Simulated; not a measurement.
**F_i (4-fold void) in YF3 (Pnma), charge +1**

Wanted: the geometry of F_i (4-fold void) at charge +1 in YF3 (Pnma), and the states that it brings. We take a cell of 64 host atoms with 1 F put in.

Method: plane-wave PAW DFT, PBEsol; relaxation and single points of a defect supercell at fixed charge in a uniform background.

### Step 1. Set-up

The cell holds 65 atoms: 16 Y and 49 F. Its edges and angles: a = 9.320 Å, b = 9.320 Å, c = 8.738 Å, α = 90.0°, β = 90.0°, γ = 85.6°. It derives from YF3 (space group Pnma). Nearest the centre at fractional (0.287, 0.217, 0.002): F65 at 0.00 Å, F9 at 1.80 Å, F43 at 1.81 Å, F53 at 1.81 Å, F19 at 1.82 Å, F63 at 2.27 Å, Y7 at 2.59 Å, Y37 at 2.59 Å. The cell carries charge +1.

Coordinates:

```xyz
65
Lattice="6.3310 6.8394 0.0000 -6.3310 6.8394 0.0000 0.0000 0.0000 8.7381" Properties=species:S:1:pos:R:3 pbc="T T T"
Y    -2.3368    5.1295    4.1010
Y     3.9943    5.1295    4.1010
Y    -0.8287    1.7098    1.9165
Y    -0.8287    8.5492    1.9165
Y     0.8287    5.1295    2.4525
Y     0.8287   11.9689    2.4525
Y    -3.9943    8.5492    0.2680
Y     2.3368    8.5492    0.2680
F     1.0450    2.9878    1.6515
F     1.0450    9.8272    1.6515
F     2.1205    3.8515    3.8360
F     2.1205   10.6909    3.8360
F    -2.1205    7.2712    0.5330
F     4.2105    7.2712    0.5330
F    -1.0450    6.4075    2.7175
F     5.2860    6.4075    2.7175
F    -3.0192    8.5492    2.5753
F     3.3118    8.5492    2.5753
F    -0.1463    5.1295    0.3908
F    -0.1463   11.9689    0.3908
F     0.1463    1.7098    3.9782
F     0.1463    8.5492    3.9782
F    -3.3118    5.1295    1.7937
F     3.0192    5.1295    1.7937
F    -5.2860    7.2712    1.6515
F     1.0450    7.2712    1.6515
F    -4.2105    6.4075    3.8360
F     2.1205    6.4075    3.8360
F    -2.1205    2.9878    0.5330
F    -2.1205    9.8272    0.5330
F    -1.0450    3.8515    2.7175
F    -1.0450   10.6909    2.7175
Y    -2.3368    5.1295    8.4700
Y     3.9943    5.1295    8.4700
Y    -0.8287    1.7098    6.2855
Y    -0.8287    8.5492    6.2855
Y     0.8287    5.1295    6.8216
Y     0.8287   11.9689    6.8216
Y    -3.9943    8.5492    4.6370
Y     2.3368    8.5492    4.6370
F     1.0450    2.9878    6.0206
F     1.0450    9.8272    6.0206
F     2.1205    3.8515    8.2051
F     2.1205   10.6909    8.2051
F    -2.1205    7.2712    4.9020
F     4.2105    7.2712    4.9020
F    -1.0450    6.4075    7.0865
F     5.2860    6.4075    7.0865
F    -3.0192    8.5492    6.9444
F     3.3118    8.5492    6.9444
F    -0.1463    5.1295    4.7598
F    -0.1463   11.9689    4.7598
F     0.1463    1.7098    8.3472
F     0.1463    8.5492    8.3472
F    -3.3118    5.1295    6.1627
F     3.0192    5.1295    6.1627
F    -5.2860    7.2712    6.0206
F     1.0450    7.2712    6.0206
F    -4.2105    6.4075    8.2051
F     2.1205    6.4075    8.2051
F    -2.1205    2.9878    4.9020
F    -2.1205    9.8272    4.9020
F    -1.0450    3.8515    7.0865
F    -1.0450   10.6909    7.0865
F     0.4424    3.4526    0.0151
```

Screening for the image-charge correction: ε∞ = (2.82, 2.74, 2.68), ε0 = (10.04, 9.91, 15.72), from a response run on this crystal (DFPT, PBEsol) at that run's own cell.

The cell's shortest repeat is 8.7 Å.

The run is spin-polarised, with the moment locked to 2 μB.

### Step 2. Geometry, PBEsol

Each atom starts 0.05 Å or so off its site in a random direction. Forces are taken at one point at (¼, ¼, ¼). The cell holds 1 electron fewer than the neutral one, with a uniform background that keeps it neutral on the whole. The moment is locked at 2 μB to get this spin state; other moments, where tried, are runs of their own.

Input file qp1_M2.relax/input.yaml:

```yaml
crystal:
  lattice:
    - [6.33103595, 6.83936158, 0.0]
    - [-6.33103595, 6.83936158, 0.0]
    - [0.0, 0.0, 4.36903083]
  atoms:
    - { symbol: "Y", position: [0.19045052, 0.55954948, 0.93865484] }
    - { symbol: "Y", position: [0.69045052, 0.05954948, 0.93865484] }
    - { symbol: "Y", position: [0.05954948, 0.19045052, 0.43865484] }
    - { symbol: "Y", position: [0.55954948, 0.69045052, 0.43865484] }
    - { symbol: "Y", position: [0.44045052, 0.30954948, 0.56134516] }
    - { symbol: "Y", position: [0.94045052, 0.80954948, 0.56134516] }
    - { symbol: "Y", position: [0.30954948, 0.94045052, 0.06134516] }
    - { symbol: "Y", position: [0.80954948, 0.44045052, 0.06134516] }
    - { symbol: F, position: [0.30095837, 0.13589913, 0.3780092] }
    - { symbol: F, position: [0.80095837, 0.63589913, 0.3780092] }
    - { symbol: F, position: [0.44904163, 0.11410087, 0.8780092] }
    - { symbol: F, position: [0.94904163, 0.61410087, 0.8780092] }
    - { symbol: F, position: [0.36410087, 0.69904163, 0.1219908] }
    - { symbol: F, position: [0.86410087, 0.19904163, 0.1219908] }
    - { symbol: F, position: [0.38589913, 0.55095837, 0.6219908] }
    - { symbol: F, position: [0.88589913, 0.05095837, 0.6219908] }
    - { symbol: F, position: [0.38655222, 0.86344778, 0.58945129] }
    - { symbol: F, position: [0.88655222, 0.36344778, 0.58945129] }
    - { symbol: F, position: [0.36344778, 0.38655222, 0.08945129] }
    - { symbol: F, position: [0.86344778, 0.88655222, 0.08945129] }
    - { symbol: F, position: [0.13655222, 0.11344778, 0.91054871] }
    - { symbol: F, position: [0.63655222, 0.61344778, 0.91054871] }
    - { symbol: F, position: [0.11344778, 0.63655222, 0.41054871] }
    - { symbol: F, position: [0.61344778, 0.13655222, 0.41054871] }
    - { symbol: F, position: [0.11410087, 0.94904163, 0.3780092] }
    - { symbol: F, position: [0.61410087, 0.44904163, 0.3780092] }
    - { symbol: F, position: [0.13589913, 0.80095837, 0.8780092] }
    - { symbol: F, position: [0.63589913, 0.30095837, 0.8780092] }
    - { symbol: F, position: [0.05095837, 0.38589913, 0.1219908] }
    - { symbol: F, position: [0.55095837, 0.88589913, 0.1219908] }
    - { symbol: F, position: [0.19904163, 0.36410087, 0.6219908] }
    - { symbol: F, position: [0.69904163, 0.86410087, 0.6219908] }
  supercell: [1, 1, 2]
  defects:
    - { interstitial: { symbol: F, position: [0.287349, 0.217469, 0.00173] } }
total_charge: 1
basis:
  ecutwfc: 420
  xc_grid: 2
hamiltonian:
  xc: pbesol
kpoints:
  mp_grid: { grid: [1, 1, 1], shift: [0.25, 0.25, 0.25] }
magnetization:
  spin_polarized: true
  initial_magnetization: 2
  spin_locking: { lock_magnetization: hard }
scf:
  occupations: { method: fixed }
  max_iter: 60
output:
  forces: true
  charged_corrections: { epsilon: [2.82, 2.74, 2.68], static_epsilon: [10.04, 9.91, 15.72] }
relax:
  f_tol: 0.02
  max_steps: 80
  random_displacement: { amplitude: 0.05, seed: 9638 }
checkpoint:
  write: "../qp1_M2.relax.run"
  compress: false
  write_wavefunctions: true
  write_every: 100000
```

On the command line:

```
> dft run input.yaml --threads 4 --pin off --max-ram 7536MiB --backend cpu --events-out ev --progress --plain --runs-dir out
```

Numbers of over 12 decimals in the logs are rounded to 6 here.

Log:

```text
[... repeated set-up lines and file paths are left out, and long positions are rounded to six places ...]
Engine: dft, x86_64-unknown-linux-gnu
Pseudopotentials: kind: paw
Pseudopotential: Y, paw, valence charge 11, recommended cutoff 420 eV (normal), Y.paw
Pseudopotential: F, paw, valence charge 7, recommended cutoff 420 eV (normal), F.paw
Functional definition: PBEsol
  exchange = pbesol_x
  correlation = pbesol_c
Crystal: 65 atoms, lattice volume = 756.720 Å³
Basis set: ecut = 420 eV, 14795 PW (Γ), exchange–correlation on 128×128×120 points (8 copies of the dense FFT grid, shifted against one another)
Bands: 325, of which v1, the nominal top of the filled ones, is band 259 counted from 1 (258 counted from 0)
Symmetry: 1 space group operations
k-points: 1
Non-local potential: Y, projectors of the file, l = 0: 3, l = 1: 2, l = 2: 2, l = 3: 1
Non-local potential: F, projectors of the file, l = 0: 2, l = 1: 2, l = 2: 1
PAW form: soft (Blöchl's): semilocal exchange-correlation on the pseudo side does not see the compensation charge
PAW frozen core: Y, regenerated for the run's functional, and the local potential with it (the file was generated under x = pbe(κ = 0.804, μ = 0.219515), c = pbe(β = 0.066725))
PAW frozen core: F, regenerated for the run's functional, and the local potential with it (the file was generated under x = pbe(κ = 0.804, μ = 0.219515), c = pbe(β = 0.066725))
PAW one-centre angular grid: Y, 590 points (default); XC on 64 Gauss nodes
PAW one-centre angular grid: F, 110 points (default); XC on 64 Gauss nodes
Initial density: superposition of atomic densities (chi_scale 0.1, normalization cell, long waves kept (reshape's long-wave potential 0.23 eV rms))
Starting moments: Σ|m| = 2 μB on 65 of 65 sites
Initial wavefunctions: pseudopotential atomic-orbital guess
Functional: x = pbesol(κ = 0.804, μ = 0.123457), c = pbesol(β = 0.046)
SCF iter   1: F=—  HF=-100101.177709 eV  |F-HF|=—  |Δ(HF+E_count)|=         —  Δρ=6.51e-2 (↑5.10e-2 ↓6.51e-2)  dr2=1.07e2  dr2_m=2.16e0  M=2.000 μB ∫|m|=2.076 μB  β_m=0.30  ethr=3.10e-3  ⟨swp⟩=5.0  Hψ=1907  notcnv=0  defer=120
preconditioner: auto → Resta (q_TF=auto, 2.561 Å⁻¹)  ε∞=4.4  [insulator: Δε(μ)=0.026 eV  Ē_g=16.135 eV  n_scr=218 (ndim 8)  ℏωp=29.8 eV  f_vac=0.000  ε∞_Penn≈4.4]
spin=Collinear: Resta preconditioning applied to the charge; magnetization (m = ρ↑ − ρ↓) channel mixes plain (no charge-response kernel on spin).
SCF iter   2: F=—  HF=-100081.136792 eV  |F-HF|=—  |Δ(HF+E_count)|=    2.00e1  Δρ=2.96e-2 (↑2.57e-2 ↓2.96e-2)  dr2=2.40e1  dr2_m=1.57e0  M=2.000 μB ∫|m|=2.135 μB  β_m=0.40  ethr=3.10e-3  ⟨swp⟩=3.5  Hψ=1202  notcnv=0  defer=127
SCF iter   3: F=—  HF=-100075.325017 eV  |F-HF|=—  |Δ(HF+E_count)|=    5.81e0  Δρ=1.76e-2 (↑1.17e-2 ↓1.76e-2)  dr2=7.28e0  dr2_m=5.44e-1  M=2.000 μB ∫|m|=2.127 μB  β_m=0.50  ethr=3.10e-3  ⟨swp⟩=3.0  Hψ=1023  notcnv=0  defer=122
SCF iter   4: F=—  HF=-100073.597623 eV  |F-HF|=—  |Δ(HF+E_count)|=    1.73e0  Δρ=1.20e-2 (↑5.49e-3 ↓1.20e-2)  dr2=1.81e0  dr2_m=1.48e-1  M=2.000 μB ∫|m|=2.128 μB  β_m=0.47  ethr=1.40e-3  ⟨swp⟩=3.0  Hψ=1232  notcnv=0  defer=126
SCF iter   5: F=—  HF=-100073.342267 eV  |F-HF|=—  |Δ(HF+E_count)|=   2.55e-1  Δρ=2.54e-2 (↑2.94e-3 ↓2.54e-2)  dr2=5.44e0  dr2_m=1.13e0  M=2.000 μB ∫|m|=2.204 μB  β_m=0.51  ethr=3.50e-4  ⟨swp⟩=3.0  Hψ=1192  notcnv=0  defer=128  recentre
SCF iter   6: F=—  HF=-100073.326320 eV  |F-HF|=—  |Δ(HF+E_count)|=   1.59e-2  Δρ=3.64e-3 (↑2.62e-3 ↓3.64e-3)  dr2=3.13e-1  dr2_m=7.99e-3  M=2.000 μB ∫|m|=2.137 μB  β_m=0.59  ethr=3.50e-4  ⟨swp⟩=2.0  Hψ=903  notcnv=0  defer=128
SCF iter   7: F=—  HF=-100073.338401 eV  |F-HF|=—  |Δ(HF+E_count)|=   1.21e-2  Δρ=4.55e-3 (↑1.21e-3 ↓4.55e-3)  dr2=2.13e-1  dr2_m=2.94e-2  M=2.000 μB ∫|m|=2.146 μB  β_m=0.54  ethr=6.04e-5  ⟨swp⟩=2.5  Hψ=1009  notcnv=0  defer=128
SCF iter   8: F=—  HF=-100073.334307 eV  |F-HF|=—  |Δ(HF+E_count)|=   4.09e-3  Δρ=3.46e-3 (↑3.97e-4 ↓3.46e-3)  dr2=1.11e-1  dr2_m=1.92e-2  M=2.000 μB ∫|m|=2.146 μB  β_m=0.67  ethr=4.11e-5  ⟨swp⟩=2.0  Hψ=823  notcnv=0  defer=128
SCF iter   9: F=—  HF=-100073.330211 eV  |F-HF|=—  |Δ(HF+E_count)|=   4.10e-3  Δρ=2.81e-3 (↑2.26e-4 ↓2.81e-3)  dr2=7.58e-2  dr2_m=1.32e-2  M=2.000 μB ∫|m|=2.145 μB  β_m=0.80  ethr=2.14e-5  ⟨swp⟩=2.0  Hψ=614  notcnv=0  defer=128
SCF iter  10: F=—  HF=-100073.326493 eV  |F-HF|=—  |Δ(HF+E_count)|=   3.72e-3  Δρ=2.16e-3 (↑1.97e-4 ↓2.16e-3)  dr2=4.68e-2  dr2_m=7.78e-3  M=2.000 μB ∫|m|=2.142 μB  β_m=0.66  ethr=1.46e-5  ⟨swp⟩=1.5  Hψ=533  notcnv=0  defer=128
SCF iter  11: F=—  HF=-100073.322576 eV  |F-HF|=—  |Δ(HF+E_count)|=   3.92e-3  Δρ=1.52e-3 (↑7.16e-5 ↓1.52e-3)  dr2=2.48e-2  dr2_m=3.99e-3  M=2.000 μB ∫|m|=2.140 μB  β_m=0.57  ethr=9.04e-6  ⟨swp⟩=2.0  Hψ=535  notcnv=0  defer=128
SCF iter  12: F=—  HF=-100073.319452 eV  |F-HF|=—  |Δ(HF+E_count)|=   3.12e-3  Δρ=6.08e-4 (↑7.68e-5 ↓6.08e-4)  dr2=4.41e-3  dr2_m=6.36e-4  M=2.000 μB ∫|m|=2.137 μB  β_m=0.58  ethr=4.79e-6  ⟨swp⟩=2.5  Hψ=621  notcnv=0  defer=128
SCF iter  13: F=—  HF=-100073.320845 eV  |F-HF|=—  |Δ(HF+E_count)|=   1.39e-3  Δρ=1.89e-3 (↑6.34e-5 ↓1.89e-3)  dr2=3.29e-2  dr2_m=6.28e-3  M=2.000 μB ∫|m|=2.137 μB  β_m=0.46  ethr=8.51e-7  ⟨swp⟩=2.0  Hψ=883  notcnv=0  defer=128  recentre
SCF iter  14: F=—  HF=-100073.321052 eV  |F-HF|=—  |Δ(HF+E_count)|=   2.08e-4  Δρ=8.75e-4 (↑5.49e-5 ↓8.75e-4)  dr2=7.80e-3  dr2_m=1.30e-3  M=2.000 μB ∫|m|=2.137 μB  β_m=0.33  ethr=8.51e-7  ⟨swp⟩=2.0  Hψ=999  notcnv=0  defer=128
SCF iter  15: F=—  HF=-100073.320412 eV  |F-HF|=—  |Δ(HF+E_count)|=   6.41e-4  Δρ=2.30e-4 (↑2.94e-5 ↓2.30e-4)  dr2=5.73e-4  dr2_m=8.50e-5  M=2.000 μB ∫|m|=2.136 μB  β_m=0.40  ethr=8.51e-7  ⟨swp⟩=1.5  Hψ=532  notcnv=0  defer=128
SCF iter  16: F=—  HF=-100073.320403 eV  |F-HF|=—  |Δ(HF+E_count)|=   9.40e-6  Δρ=2.86e-4 (↑1.64e-5 ↓2.86e-4)  dr2=8.09e-4  dr2_m=1.44e-4  M=2.000 μB ∫|m|=2.136 μB  β_m=0.43  ethr=1.11e-7  ⟨swp⟩=2.0  Hψ=678  notcnv=0  defer=128
SCF iter  17: F=—  HF=-100073.320379 eV  |F-HF|=—  |Δ(HF+E_count)|=   2.32e-5  Δρ=2.24e-5 (↑1.08e-5 ↓2.24e-5)  dr2=5.36e-6  dr2_m=8.51e-7  M=2.000 μB ∫|m|=2.136 μB  β_m=0.71  ethr=1.93e-9  ⟨swp⟩=2.0  Hψ=1675  notcnv=0
SCF iter  18: F=—  HF=-100073.320380 eV  |F-HF|=—  |Δ(HF+E_count)|=   2.02e-7  Δρ=3.20e-5 (↑4.77e-6 ↓3.20e-5)  dr2=6.83e-6  dr2_m=1.68e-6  M=2.000 μB ∫|m|=2.136 μB  β_m=0.66  ethr=1.04e-9  ⟨swp⟩=3.0  Hψ=1426  notcnv=0
SCF iter  19: F=-100073.320377 eV  HF=-100073.320379 eV  |F-HF|=1.96e-6  |Δ(HF+E_count)|=   1.28e-7  Δρ=1.58e-5 (↑3.44e-6 ↓1.58e-5)  dr2=2.39e-6  dr2_m=4.08e-7  M=2.000 μB ∫|m|=2.136 μB  ethr=1.04e-9  ⟨swp⟩=2.5  Hψ=1265  notcnv=0
[...]
relax step   4: F+E_penalty+E_count = -100076.03403856 eV  Δ(F+E_penalty+E_count) = -7.820e-3 eV  max|allowed force component| = 3.672e-1 eV/Å  Δτ_max = 0.2000 Å  (9 SCF iters, dr2 threshold 1.79e-5 eV, accepted)
relax step   5: F+E_penalty+E_count = -100076.08884005 eV  Δ(F+E_penalty+E_count) = -5.480e-2 eV  max|allowed force component| = 5.632e-2 eV/Å  Δτ_max = 0.1220 Å  (8 SCF iters, dr2 threshold 1.33e-5 eV, accepted)
SCF iter   1: F=—  HF=-100076.089867 eV  |F-HF|=—  |Δ(HF+E_count)|=         —  Δρ=1.13e-3 (↑5.55e-4 ↓1.13e-3)  dr2=5.14e-3  dr2_m=2.92e-3  M=2.000 μB ∫|m|=2.167 μB  β_m=0.30  ethr=2.46e-5  ⟨swp⟩=4.5  Hψ=1174  notcnv=0  defer=128
SCF iter   2: F=—  HF=-100076.090124 eV  |F-HF|=—  |Δ(HF+E_count)|=   2.58e-4  Δρ=7.59e-4 (↑4.01e-4 ↓7.59e-4)  dr2=1.86e-3  dr2_m=1.39e-3  M=2.000 μB ∫|m|=2.167 μB  β_m=0.51  ethr=9.92e-7  ⟨swp⟩=2.0  Hψ=698  notcnv=0  defer=128
SCF iter   3: F=—  HF=-100076.090826 eV  |F-HF|=—  |Δ(HF+E_count)|=   7.01e-4  Δρ=5.03e-4 (↑1.69e-4 ↓5.03e-4)  dr2=2.13e-3  dr2_m=3.85e-4  M=2.000 μB ∫|m|=2.167 μB  β_m=0.44  ethr=3.58e-7  ⟨swp⟩=2.0  Hψ=1018  notcnv=0  defer=123
SCF iter   4: F=—  HF=-100076.090668 eV  |F-HF|=—  |Δ(HF+E_count)|=   1.58e-4  Δρ=5.88e-5 (↑4.53e-5 ↓5.88e-5)  dr2=3.21e-5  dr2_m=6.43e-6  M=2.000 μB ∫|m|=2.166 μB  β_m=0.55  ethr=3.58e-7  ⟨swp⟩=2.0  Hψ=957  notcnv=0  defer=121
SCF iter   5: F=—  HF=-100076.092051 eV  |F-HF|=—  |Δ(HF+E_count)|=   1.38e-3  Δρ=4.53e-5 (↑1.93e-5 ↓4.53e-5)  dr2=1.83e-5  dr2_m=2.75e-6  M=2.000 μB ∫|m|=2.166 μB  β_m=0.52  ethr=6.19e-9  ⟨swp⟩=2.0  Hψ=997  notcnv=0  defer=121
SCF iter   6: F=—  HF=-100076.092050 eV  |F-HF|=—  |Δ(HF+E_count)|=   1.25e-6  Δρ=1.50e-5 (↑8.03e-6 ↓1.50e-5)  dr2=2.47e-6  dr2_m=2.80e-7  M=2.000 μB ∫|m|=2.166 μB  β_m=0.50  ethr=3.54e-9  ⟨swp⟩=2.0  Hψ=1009  notcnv=0  defer=121
SCF iter   7: F=—  HF=-100076.092050 eV  |F-HF|=—  |Δ(HF+E_count)|=   7.19e-9  Δρ=5.14e-6 (↑3.37e-6 ↓5.14e-6)  dr2=3.29e-7  dr2_m=5.04e-8  M=2.000 μB ∫|m|=2.166 μB  β_m=0.70  ethr=4.76e-10  ⟨swp⟩=2.0  Hψ=950  notcnv=0  defer=121
SCF iter   8: F=—  HF=-100076.092050 eV  |F-HF|=—  |Δ(HF+E_count)|=   1.64e-7  Δρ=6.91e-6 (↑2.05e-6 ↓6.91e-6)  dr2=4.52e-7  dr2_m=5.49e-8  M=2.000 μB ∫|m|=2.166 μB  β_m=0.52  ethr=1.93e-11  ⟨swp⟩=3.0  Hψ=1662  notcnv=0
SCF iter   9: F=-100076.092050 eV  HF=-100076.092050 eV  |F-HF|=7.28e-10  |Δ(HF+E_count)|=   4.80e-8  Δρ=9.89e-7 (↑6.02e-7 ↓9.89e-7)  dr2=1.12e-8  dr2_m=1.36e-9  M=2.000 μB ∫|m|=2.166 μB  ethr=1.93e-11  ⟨swp⟩=2.0  Hψ=1673  notcnv=0
SCF 6 converged in 9 iterations: F = -100076.092050 eV  dr2 = 1.12e-8
relax step   6: F+E_penalty+E_count = -100076.09205028 eV  Δ(F+E_penalty+E_count) = -3.210e-3 eV  max|allowed force component| = 1.304e-2 eV/Å  Δτ_max = 0.0164 Å  (9 SCF iters, accepted)
NSCF: frozen V_eff on 1 k-points
the band table was solved once a step of the walk had ended and its energy, with any forces and stress, was formed, with the checks that follow a solve (2718 applications of the Hamiltonian). They found nothing against the state; [...]
SCF converged after 9 iterations
Stability checked in part: among states of this total moment the steps that led to this state did not find it unstable. No probe was made; neither looks for a lower state of another moment (fixed_total_moment; see scf.lower_state_search)
Magnetization: 2.0000 μB (260.0000 up, 258.0000 down)
Absolute magnetization: 2.1679 μB (∫|ρ↑−ρ↓|, with the PAW one-centre terms)
Spin contamination: 0.0045 ħ² per cell (⟨S²⟩ above its minimum at these occupations)
Per-site moments (μB) at R_I (Å): [(-0.000175547, 0.935411), (3.6183283300988536e-6, 0.930055), (-0.00129704, 0.915561), [... 62 left out ...]
Free energy (F): -100076.092050 eV
Harris-Foulkes:  -100076.092050 eV  (|F-HF|=7.28e-10)
Internal energy: -100076.092050 eV  (E = F + TS)
E sigma→0 (E₀):  -100076.092050 eV
Fermi energy:    5.663659 (↑ 5.648977, ↓ 5.663659) eV
--- Per-component energies (eV) ---
  E_band       = -2528.324371
  E_kinetic    = 14989.364116
  E_local      = -32863.908207  (includes V_loc(G=0)·N_el)
  E_nonlocal   = 4429.938523
  E_hartree    = 11590.415566
  E_xc         = -6620.635873
  E_vxc        = -8167.669791  (∫ρ·V_xc dr)
  E_paw        = -53863.082506  (= ΣΔE_a)
  E_vpaw       = -4096.981600  (= ΣTr[D̂ρ^β])
  E_aug_tail   = 0.100133  (compensation charges beyond the density's cutoff)
  E_ewald      = -37742.743856
  E_core_change = 4.460054  (= ΣΔE_core)
  E_smearing   = -0.000000  (= −TS)
  E_closure    = 0.000000  (closes the sum)
  E_deformation_potential = 17.062804  (in the stress; not in F)
  Σ components = -100076.092050   (vs F -100076.092050, Δ=0.00e0)
--- Forces (eV/Å), atoms counted from 1 ---
  atom   1  Y      0.00537683    -0.00129644     0.00675588
  atom   2  Y     -0.00900927     0.00426206     0.00471651
  [... 4 atoms left out ...]
  atom   7  Y     -0.00773043    -0.00189259     0.00111181
  [... 1 atom left out ...]
  atom   9  F     -0.00556850     0.00111716    -0.00215128
  [... 9 atoms left out ...]
  atom  19  F     -0.00906680     0.00271206     0.00198125
  [... 9 atoms left out ...]
  atom  29  F      0.01303956     0.00793856     0.00772245
  [... 7 atoms left out ...]
  atom  37  Y     -0.00573412    -0.00305054     0.00242007
  [... 3 atoms left out ...]
  atom  41  F      0.00203846     0.00767841    -0.00007097
  [... 1 atom left out ...]
  atom  43  F     -0.01080083    -0.00337994    -0.00855064
  [... 9 atoms left out ...]
  atom  53  F      0.00788184    -0.01013487    -0.00173640
  [... 9 atoms left out ...]
  atom  63  F     -0.00080112     0.00403218    -0.00543533
  [... 1 atom left out ...]
  atom  65  F     -0.00038956    -0.00389294     0.00130260
  max |Σ_I F_I| component: 3.46e-5 eV/Å
--- Charged-cell corrections in eV (Makov–Payne, q = +1.000 e, ε = [10.040, 9.910, 15.720]) ---
  F (periodic)     = -100076.092050  (uncorrected; the corrections below are reported, never added to it)
  E_corr1          = +0.187644  (monopole, q²α_M/2ε̄L, of the cell on which ε is isotropic)
  F Makov-Payne    = -100075.904406  (F + E_corr1; no measured alignment; for a localised charge, not one spread in a band: unchecked)
  no potential alignment in this run, which stands beside a crystal: run the host's input off dft write-host-input, and read the two finished runs by dft place-levels (neither reads a slab, a wire or a sheet, whose cell leaves a vacuum)
--- Band table (eV) ---
  k-point 0 ↑: bands = ["-32.9691", "-32.9683", "-32.9063", "-32.8926", [... 317 left out ...] "15.7541", "15.7851", "15.8038", "15.8316"]
  k-point 0 ↓: bands = ["-32.9707", "-32.9700", "-32.9081", "-32.8944", [... 317 left out ...] "15.7567", "15.7883", "15.8071", "15.8361"]
--- Relaxed structure (6 steps of the walk, 6 accepted, 0 SCFs on fresh bases) ---
  F+E_penalty+E_count = -100076.09205028 eV   max|allowed force component| = 1.304e-2 eV/Å
  atoms:
    - { symbol: Y, position: [0.190734, 0.561375, 0.466640] }
    - { symbol: Y, position: [0.690707, 0.056612, 0.466207] }
    [... 4 atoms left out ...]
    - { symbol: Y, position: [0.315137, 0.932041, 0.030621] }
    [... 1 atom left out ...]
    - { symbol: F, position: [0.310383, 0.131092, 0.191912] }
    [... 9 atoms left out ...]
    - { symbol: F, position: [0.378659, 0.404802, 0.052582] }
    [... 9 atoms left out ...]
    - { symbol: F, position: [0.041324, 0.397594, 0.065948] }
    [... 7 atoms left out ...]
    - { symbol: Y, position: [0.447266, 0.303951, 0.773438] }
    [... 3 atoms left out ...]
    - { symbol: F, position: [0.297943, 0.136038, 0.690818] }
    [... 1 atom left out ...]
    - { symbol: F, position: [0.459534, 0.101539, 0.931883] }
    [... 9 atoms left out ...]
    - { symbol: F, position: [0.122835, 0.094552, 0.945325] }
    [... 9 atoms left out ...]
    - { symbol: F, position: [0.191242, 0.367249, 0.806938] }
    [... 1 atom left out ...]
    - { symbol: F, position: [0.250698, 0.249480, 8.449661664276656e-5] }
```

Elapsed: 2.1 min, on 4 threads of AMD EPYC 7R13 (Zen 3), shared host; peak memory 2.9 GiB; 8.1 min of CPU time.

(Part 1 of 2 ends here.)

[Logs are printed without paths, hosts, clocks, repeated set-up lines and the standing remarks that a program may print on its own settings, such as how far it seeks lower states.]

[Hosts, paths, dates, database ids (printed as entryN), source tags and the programs' standing remarks are cut or masked in the printed files.]

[A defect's name tells the site on which it was built; relaxed atoms can leave that site.]

[For some hosts the program warned that the k-mesh of the response run may be too coarse for force constants and the static dielectric constant; such warnings are not shown here.]
